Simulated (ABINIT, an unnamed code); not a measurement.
SnS (Pnma), treated twice.

The structure is orthorhombic, space group Pnma (No. 62). The conventional cell has a = 11.200 Å, b = 3.987 Å, c = 4.334 Å, α = 90.00°, β = 90.00°, γ = 90.00°. Sn has 3 S at 2.63 to 2.67 Å nearest. Nearest to S lie 3 Sn at 2.63 to 2.67 Å. Farther neighbours and most contacts between anions are not listed.

```xyz
8
Lattice="11.2000 0.0000 0.0000 0.0000 3.9870 0.0000 0.0000 0.0000 4.3340" Properties=species:S:1:pos:R:3 pbc="T T T"
Sn    1.3373    0.9968    0.5192
Sn    4.2627    2.9903    2.6862
Sn    6.9373    0.9968    1.6478
Sn    9.8627    2.9903    3.8148
S     9.5290    0.9968    2.0773
S     7.2710    2.9903    4.2443
S     3.9290    0.9968    0.0897
S     1.6710    2.9903    2.2567
```

The cell and positions come from the Crystallography Open Database and are kept as given unless a step says otherwise.

The first (ABINIT, G0W0 on PBE, norm-conserving files, 1×4×4 mesh, 184 bands, screening to 114.3 eV, Godby-Needs plasmon pole) moved the gap on the mesh from 1.03 eV to 1.31 eV.

What gap does the second give (ABINIT, one-shot COHSEX on PBE, norm-conserving files, 1×4×4 mesh, 184 bands, screening to 114.3 eV, static)?

1.66 eV, that is +0.35 eV from the first. The static limit lacks the factor Z and usually overshoots.

In the one-shot COHSEX run levels were corrected at 3 k points alone, so a gap called «on the mesh» is the least over those, and an edge elsewhere would be missed.

A denser mesh or path gives a starting gap of 0.84 eV: the GW mesh misses a band edge, so its gaps are not the fundamental one.

Wall times in the study that this comes from, which may hold more runs than are used here (ABINIT, PBE, SnS, 8 atoms, cutoff 38 Ha), all on 8 MPI ranks of AMD EPYC 9R45 (Zen 5), shared host:

| run | k-mesh | bands | screening cutoff | frequencies | wall time |
| --- | --- | --- | --- | --- | --- |
| SCF | 2×6×6 | – | – | – | 2.8 min |
| states at fixed density | 1×4×4 | 406 | – | – | 12 min |
| screening | 1×4×4 | 184 | 4.2 Ha | plasmon pole | 2.8 min |
| G0W0 self-energy | 1×4×4 | 184 | 4.2 Ha | plasmon pole | 38 s |
| one-shot COHSEX self-energy | 1×4×4 | 184 | 4.2 Ha | – | 15 s |

Each time is that of one step. Some steps read the files of earlier runs, which need not all be listed here.

[Paths, hosts, dates, memory and timing lines, banners, echoed tables and standing remarks are left out of the program output.]

[Logs are printed without paths, hosts, clocks, repeated set-up lines and the standing remarks that a program may print on its own settings, such as how far it seeks lower states.]

[Runs of the session that timed out or met a known fault of the program may be left out.]

[Hosts, paths, dates, database ids (printed as entryN), source tags and the programs' standing remarks are cut or masked in the printed files.]

[G0W0 gaps are taken among the corrected bands and points alone; a level outside them can change the order at an edge.]

[Where the unnamed code stands beside ABINIT at settings called matched, ABINIT's density can come from a denser mesh and the files from another edition; pairs whose starting gaps differed by over 0.03 eV were left out, so agreement reads better than it is.]
